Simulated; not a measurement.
# V_Cl-H (+1) in a 40-atom cell of ThCl4 (I4_1/amd)

How does the lattice of ThCl4 (I4_1/amd) respond to V_Cl-H at charge +1, and which states lie at the filling edge? The model is a cell of 40 host atoms with 1 Cl taken out and 1 H put in.

Calculated with an electronic-structure code; plane-wave PAW DFT, PBEsol and r2SCAN; relaxation and single points of a defect supercell at fixed charge in a uniform background.

Report form: the programs' logs are mostly left out.

### 1. The starting structure

The cell holds 40 atoms: 8 Th, 31 Cl and 1 H. Its edges and angles: a = 11.295 Å, b = 11.295 Å, c = 11.947 Å, α = 58.1°, β = 58.1°, γ = 63.9°. It derives from ThCl4 (space group I4_1/amd). Nearest the centre at fractional (0.621, 0.306, 0.694): H40 at 1.03 Å, Th7 at 2.71 Å, Th4 at 2.89 Å, Cl35 at 3.13 Å, Cl23 at 3.16 Å, Cl18 at 3.46 Å, Cl29 at 3.46 Å, Cl12 at 3.61 Å. The cell carries charge +1.

Known beforehand: the electronic dielectric constant, (4.06, 4.06, 3.65), and the static one, (11.69, 11.69, 6.61), from a response run on this crystal (DFPT, PBEsol) at that run's own cell.

The cell's shortest repeat is 11.3 Å.

The total moment is held at 1 μB.

### 2. Relaxing the atoms, PBEsol

Each atom starts 0.03 Å or so off its site in a random direction: a symmetric start keeps its symmetry, and would miss off-centre moves and Jahn–Teller distortions. Forces are taken at one point at (¼, ¼, ¼). The cell holds 1 electron fewer than the neutral one, with a uniform background that keeps it neutral on the whole. The electron count is odd, so at least one spin is unpaired; this run locks the moment at 1 μB.

qp1_M1.relax/input.yaml reads:

```yaml
crystal:
  lattice:
    - [0.0, 8.44763865, 7.49706721]
    - [8.44763865, 0.0, 7.49706721]
    - [8.44763865, 8.44763865, 0.0]
  atoms:
    - { symbol: Th, position: [0.125, 0.625, 0.875] }
    - { symbol: Th, position: [0.375, 0.875, 0.125] }
    - { symbol: Th, position: [0.625, 0.125, 0.375] }
    - { symbol: Th, position: [0.875, 0.375, 0.625] }
    - { symbol: Th, position: [0.0, 0.0, 0.0] }
    - { symbol: Th, position: [0.25, 0.25, 0.25] }
    - { symbol: Th, position: [0.5, 0.5, 0.5] }
    - { symbol: Th, position: [0.75, 0.75, 0.75] }
[... 28 atom lines left out ...]
    - { symbol: Cl, position: [0.18118994, 0.99567919, 0.31881006] }
    - { symbol: Cl, position: [0.43118994, 0.24567919, 0.56881006] }
    - { symbol: Cl, position: [0.68118994, 0.49567919, 0.81881006] }
    - { symbol: Cl, position: [0.93118994, 0.74567919, 0.06881006] }
  supercell: [1, 1, 1]
  defects:
    - { vacancy: 10 }
    - { interstitial: { symbol: H, position: [0.574666, 0.379656, 0.620344] } }
total_charge: 1
basis:
  ecutwfc: 420
  xc_grid: 2
hamiltonian:
  xc: pbesol
kpoints:
  mp_grid: { grid: [1, 1, 1], shift: [0.25, 0.25, 0.25] }
magnetization:
  spin_polarized: true
  initial_magnetization: 1
  spin_locking: { lock_magnetization: hard }
scf:
  occupations: { method: fixed }
  max_iter: 100
output:
  forces: true
  charged_corrections:
    epsilon: [4.06, 4.06, 3.65]
    static_epsilon: [11.69, 11.69, 6.61]
    defect_position: [0.620679, 0.30619, 0.69381]
relax:
  f_tol: 0.02
  max_steps: 80
  random_displacement: { amplitude: 0.03, seed: 154 }
checkpoint:
  write: "../qp1_M1.relax.run"
  compress: false
  write_wavefunctions: true
  write_every: 100000
```

The run is started by

```console
dft run input.yaml --threads 4 --pin off --max-ram 7536MiB --backend cpu --events-out ev --progress --plain --runs-dir out
```

Wall time 5.6 min (4 threads of Arm Neoverse V1, shared host); peak memory 2.4 GiB; 22 min of CPU time.

The steps of the relaxation:

```tsv
step	energy less that of the first step (eV)	largest force component (eV/Å)
1	0.0000	7.5065
2	-1.6628	1.6054
3	-2.1952	0.5336
4	-2.3588	0.2854
5	-2.4457	0.0868
6	-2.4819	0.0665
7	-2.5016	0.0562
8	-2.5124	0.0748
9	-2.5191	0.0670
10	-2.5269	0.0416
11	-2.5403	0.0585
12	-2.5532	0.0496
13	-2.5602	0.0822
14	-2.5507	0.1734
15	-2.5524	0.1347
16	-2.5624	0.0087
17	-2.5630	0.0089
18	-2.5631	0.0088
```

Relaxation steps 14, 15 were tried and not accepted.

The atoms that moved most (Å, from the sites as typed, ahead of the random displacement, the mean shift of all atoms taken out):

```tsv
atom	dx	dy	dz	length
H40	0.819	-0.012	-0.999	1.292
Cl23	-0.057	0.217	-0.627	0.665
Th4	-0.019	0.242	0.320	0.402
Cl35	-0.027	-0.121	0.206	0.240
Th7	-0.051	-0.198	-0.126	0.240
Cl24	0.041	0.184	0.145	0.239
Cl12	-0.005	0.218	-0.086	0.235
Cl30	-0.025	-0.196	-0.030	0.200
```

Final coordinates:

```xyz
40
Lattice="0.0000 8.4476 7.4971 8.4476 0.0000 7.4971 8.4476 8.4476 0.0000" Properties=species:S:1:pos:R:3 pbc="T T T"
Th   12.7176    8.4263    5.6323
Th    8.4315    4.2128    9.4334
Th    4.1744    8.4312    5.6376
Th    8.4314   12.9130    9.6946
Th   -0.0136   -0.0151    0.0011
Th    4.1743    4.2132    3.8177
Th    8.3995    8.2490    7.3746
Th   12.6875   12.6569   11.3005
Cl    8.4215    2.6144    6.9814
Cl    4.2572    6.8712    3.2422
Cl   12.5271   15.3247   10.7428
Cl   10.0124    8.6652    4.9919
Cl    5.7719    4.2621    8.8742
Cl    9.9728    8.3824   12.5774
Cl    5.8317   12.7244    8.9536
Cl    6.8372    4.2694    4.4832
Cl   11.0510    8.2890    7.9666
Cl   15.3384   12.6641   11.8597
Cl    2.6264    8.5249    8.0669
Cl   12.7350    5.7707    6.2054
Cl    8.3457   10.0418    2.4313
Cl    4.0973    5.7744    6.2140
Cl    8.3934   10.2307    9.2963
Cl    8.4920    7.0641    2.5713
Cl   12.5831   11.0689    6.2270
Cl    8.4253    6.9188    9.8704
Cl    4.2851   11.0786    6.2184
Cl   14.2293    8.4475    8.0584
Cl    1.5159    4.1428    4.3706
Cl    5.7693    8.2504    8.0188
Cl   10.0256   12.6186   11.9635
Cl    4.3727    1.5704    3.2310
Cl    8.5138    5.6650    6.9151
Cl   12.5627   10.0114   10.7200
Cl    8.4238   14.1165    7.1578
Cl   11.0945    4.2090    8.8920
Cl    6.8611    8.5840    5.0602
Cl   11.0259   12.6986    8.9415
Cl    6.9087    8.3911   12.5687
H     9.2701   10.0819    6.1591
```

The largest force component ends at 0.0088 eV/Å, within the tolerance of 0.02 eV/Å. The energy fell by 2.56 eV, counted from the randomly displaced start.

Neighbours of the ideal centre at the end:

```tsv
atom	distance (Å)
H40	1.532
Cl23	2.505
Th7	2.887
Cl35	3.020
Th4	3.288
Cl29	3.340
Cl18	3.398
Cl12	3.497
Cl37	3.526
```

Neighbours of the added atoms: H40: Cl12 1.98, Th7 2.37, Cl37 3.04 Å.

### 3. Levels and charges at this geometry

The relaxed structure is kept and the sampling changed to a 2×2×2 shifted mesh. This run also reports how far each state near the gap is spread, and the spin density at the nuclei.

The sampling is now a 2×2×2 shifted mesh.

qp1_M1.point/input.yaml reads:

```yaml
crystal:
  checkpoint: "../qp1_M1.relax.run"
  host: checkpoint
total_charge: 1
basis:
  ecutwfc: 420
  xc_grid: 2
hamiltonian:
  xc: pbesol
kpoints:
  mp_grid: { grid: [2, 2, 2], shift: [0.5, 0.5, 0.5] }
magnetization:
  spin_polarized: true
  initial_magnetization: 1
  spin_locking: { lock_magnetization: hard }
scf:
  occupations: { method: fermi_dirac, width: 0.01 }
  max_iter: 100
output:
  forces: true
  eigenvalues: true
  charged_corrections:
    epsilon: [4.06, 4.06, 3.65]
    static_epsilon: [11.69, 11.69, 6.61]
    defect_position: [0.620679, 0.30619, 0.69381]
  eigenstates: { localisation: true }
  populations: true
  efg: {}
checkpoint:
  read: "../qp1_M1.relax.run"
  write: "../qp1_M1.point.run"
  compress: false
  write_wavefunctions: false
  write_every: 100000
```

Elapsed: 1.7 min, on 4 threads; peak memory 4.2 GiB.

Under PBEsol at a 2×2×2 shifted mesh the largest force component on this structure is 0.02 eV/Å.

States next to the filling edge at the first k-point, on the run's own zero (eigenstates.tsv). The participation number counts the atoms that a state is spread over, of 40; bands count from 0.

```tsv
spin	band	energy (eV)	occupation	participation	largest share on	share
down	150	3.558	1.00	18.1	Cl21	0.15
down	151	3.578	1.00	21.5	Cl32	0.09
down	152	3.624	1.00	27.4	Cl15	0.06
down	153	3.649	1.00	23.6	Cl11	0.08
down	154	3.670	1.00	17.6	Cl10	0.09
down	155	3.872	1.00	25.8	Cl9	0.08
down	156	6.136	0.00	3.1	H40	0.51
down	157	7.747	0.00	6.2	Th4	0.26
down	158	7.759	0.00	8.8	Th4	0.21
down	159	7.774	0.00	10.8	Th4	0.15
down	160	7.797	0.00	9.9	Th2	0.16
up	151	3.576	1.00	21.5	Cl32	0.09
up	152	3.620	1.00	27.2	Cl15	0.07
up	153	3.647	1.00	23.3	Cl11	0.08
up	154	3.668	1.00	16.8	Cl25	0.09
up	155	3.866	1.00	25.5	Cl9	0.08
up	156	4.610	1.00	3.3	H40	0.44
up	157	7.729	0.00	6.2	Th7	0.27
up	158	7.751	0.00	8.4	Th4	0.20
up	159	7.767	0.00	10.7	Th5	0.16
up	160	7.788	0.00	8.5	Th7	0.24
up	161	7.794	0.00	8.2	Th7	0.25
```

Under PBEsol at the first k-point of a 2×2×2 shifted mesh, the highest filled state is spin up, spread over 3 of 40 atoms, and the lowest empty one, 1.53 eV above it, is spin down, spread over 3 of 40 atoms.

Valence electrons by atom (Löwdin), nearest atoms first, with the excess over far atoms of the same element, which can also hold differences between inequivalent host sites (the log counts sites from 0):

```tsv
atom	distance from the centre (Å)	electrons	excess
H40	1.53	0.961	-
Cl23	2.51	7.126	-0.014
Th7	2.89	11.249	0.051
Cl35	3.02	7.161	0.021
Th4	3.29	11.187	-0.010
Cl29	3.34	7.155	0.015
Cl18	3.40	7.150	0.010
Cl12	3.50	7.078	-0.062
```

The largest moments in the atoms' spheres: H40 0.42, Cl12 0.13, Th7 0.05, Cl33 0.01, Cl23 0.01, Cl11 0.01 μB.

Isotropic hyperfine couplings from the contact spin densities (Fermi contact term with core polarisation, no dipolar part), the largest:

```tsv
atom	isotope	distance from the centre (Å)	contact spin density (e/Å³)	A (MHz)
H40	1H	1.53	1.41	930.8
Cl12	35Cl	3.50	1.13	73.2
Th7	229Th	2.89	2.12	45.4
Cl33	35Cl	5.44	0.0424	2.8
Cl29	35Cl	3.34	0.0422	2.7
Th1	229Th	5.21	-0.112	-2.4
Cl24	35Cl	5.40	0.0350	2.3
Cl11	35Cl	6.94	0.0321	2.1
Th4	229Th	3.29	0.0569	1.2
Cl26	35Cl	5.10	0.0156	1.0
```

### 4. Levels and charges at this geometry, r2SCAN

r2SCAN on the same structure is run to see how far the result rests on the functional, though not on the errors that semilocal functionals share; the sampling changes too, to one point at (¼, ¼, ¼), so differences hold both changes. This run also reports how far each state near the gap is spread, and the spin density at the nuclei.

The sampling is now one point at (¼, ¼, ¼).

qp1_M1.r2scan/input.yaml, as its differences from qp1_M1.point/input.yaml of step 3:

```diff
@@ -5,8 +5,8 @@
 basis:
-  ecutwfc: 420
+  ecutwfc: 500
   xc_grid: 2
 hamiltonian:
-  xc: pbesol
+  xc: r2scan
 kpoints:
-  mp_grid: { grid: [2, 2, 2], shift: [0.5, 0.5, 0.5] }
+  mp_grid: { grid: [1, 1, 1], shift: [0.25, 0.25, 0.25] }
 magnetization:
@@ -29,4 +29,3 @@
 checkpoint:
-  read: "../qp1_M1.relax.run"
-  write: "../qp1_M1.point.run"
+  write: "../qp1_M1.r2scan.run"
   compress: false
```

Elapsed: 88 s, on 4 threads; peak memory 3.6 GiB.

Under r2SCAN at one point at (¼, ¼, ¼) the largest force component on this structure is 0.22 eV/Å, so it isn't at rest in these settings.

Under r2SCAN at one point at (¼, ¼, ¼), the highest filled state is spin up, spread over 3 of 40 atoms, and the lowest empty one, 2.42 eV above it, is spin down, spread over 3 of 40 atoms.

The largest moments in the atoms' spheres: H40 0.46, Cl12 0.13, Th7 0.04, Cl23 0.01, Cl33 0.01, Cl11 0.01 μB.

Isotropic hyperfine couplings from the contact spin densities (Fermi contact term with core polarisation, no dipolar part), the largest:

```tsv
atom	isotope	distance from the centre (Å)	contact spin density (e/Å³)	A (MHz)
H40	1H	1.53	1.61	1069.7
Cl12	35Cl	3.50	1.57	102.3
Th7	229Th	2.89	2.65	56.5
Th1	229Th	5.21	-0.192	-4.1
Cl29	35Cl	3.34	0.0578	3.8
```

From the caveats of place-levels on the PBEsol run of this state at a 2×2×2 shifted mesh, each cut to its opening words:

- charge +1 (1 μB): flagged: stability check not made

### 5. Outcome

| Property | Result |
| --- | --- |
| charge | +1 |
| total moment | 1.00 μB, locked in the input |
| energy gained in the first finished relaxation of this state as set up | 2.56 eV, from the start as set up |
| largest displacement from the places given at the start (PBEsol) | 1.29 Å |
| atoms nearest to the centre (PBEsol) | H 1.53, Cl 2.51, Th 2.89, Cl 3.02, Th 3.29, Cl 3.34, Cl 3.40 Å |
| correction by place-levels, image charge and alignment (PBEsol) | 0.01 eV |
| highest filled state at the first k-point (PBEsol, 2×2×2 shifted mesh) | spin up, spread over 3 of 40 atoms |
| lowest empty state at the first k-point (PBEsol, 2×2×2 shifted mesh) | 1.53 eV above it, spin down, spread over 3 of 40 atoms |
| largest moment in an atom's sphere (PBEsol, 2×2×2 shifted mesh) | 0.42 μB on H40 |
| largest contact hyperfine coupling (PBEsol, 2×2×2 shifted mesh) | 931 MHz (1H, H40) |
| highest filled state at the first k-point (r2SCAN, one point at (¼, ¼, ¼)) | spin up, spread over 3 of 40 atoms |
| lowest empty state at the first k-point (r2SCAN, one point at (¼, ¼, ¼)) | 2.42 eV above it, spin down, spread over 3 of 40 atoms |
| largest moment in an atom's sphere (r2SCAN, one point at (¼, ¼, ¼)) | 0.46 μB on H40 |

In words: At charge +1 the cell relaxes by 2.56 eV from its start (a figure that depends in part on that start) in its first finished relaxation; after the last one (PBEsol) atoms stand up to 1.29 Å from the places given at the start; at the first k-point (PBEsol, 2×2×2 shifted mesh) the highest filled state is spread over 3 of 40 atoms and the lowest empty one lies 1.53 eV above it. place-levels (PBEsol) holds charge +1 at 1 μB, and puts (+1/0) at 0.54 eV above the valence top, with a gap of 3.72 eV. The energy fell by 2.563 eV from the randomly displaced start; against the sites as typed, H40 ends farthest off, by 1.29 Å, once the mean shift is taken out. Against a neutral run at the same places, place-levels reads the difference in charge as narrow (1.30 Å where it is widest against the cell, wide from 1.62 Å); the carrier so read can be that of either run. Keep in mind (PBEsol results): PBEsol makes the gap too small and tends to spread out bound carriers; spin–orbit coupling, which can matter with heavy atoms, is left out.

[Logs are printed without paths, hosts, clocks, repeated set-up lines and the standing remarks that a program may print on its own settings, such as how far it seeks lower states.]

[Hosts, paths, dates, database ids (printed as entryN), source tags and the programs' standing remarks are cut or masked in the printed files.]

[A defect's name tells the site on which it was built; relaxed atoms can leave that site.]

[For some hosts the program warned that the k-mesh of the response run may be too coarse for force constants and the static dielectric constant; such warnings are not shown here.]
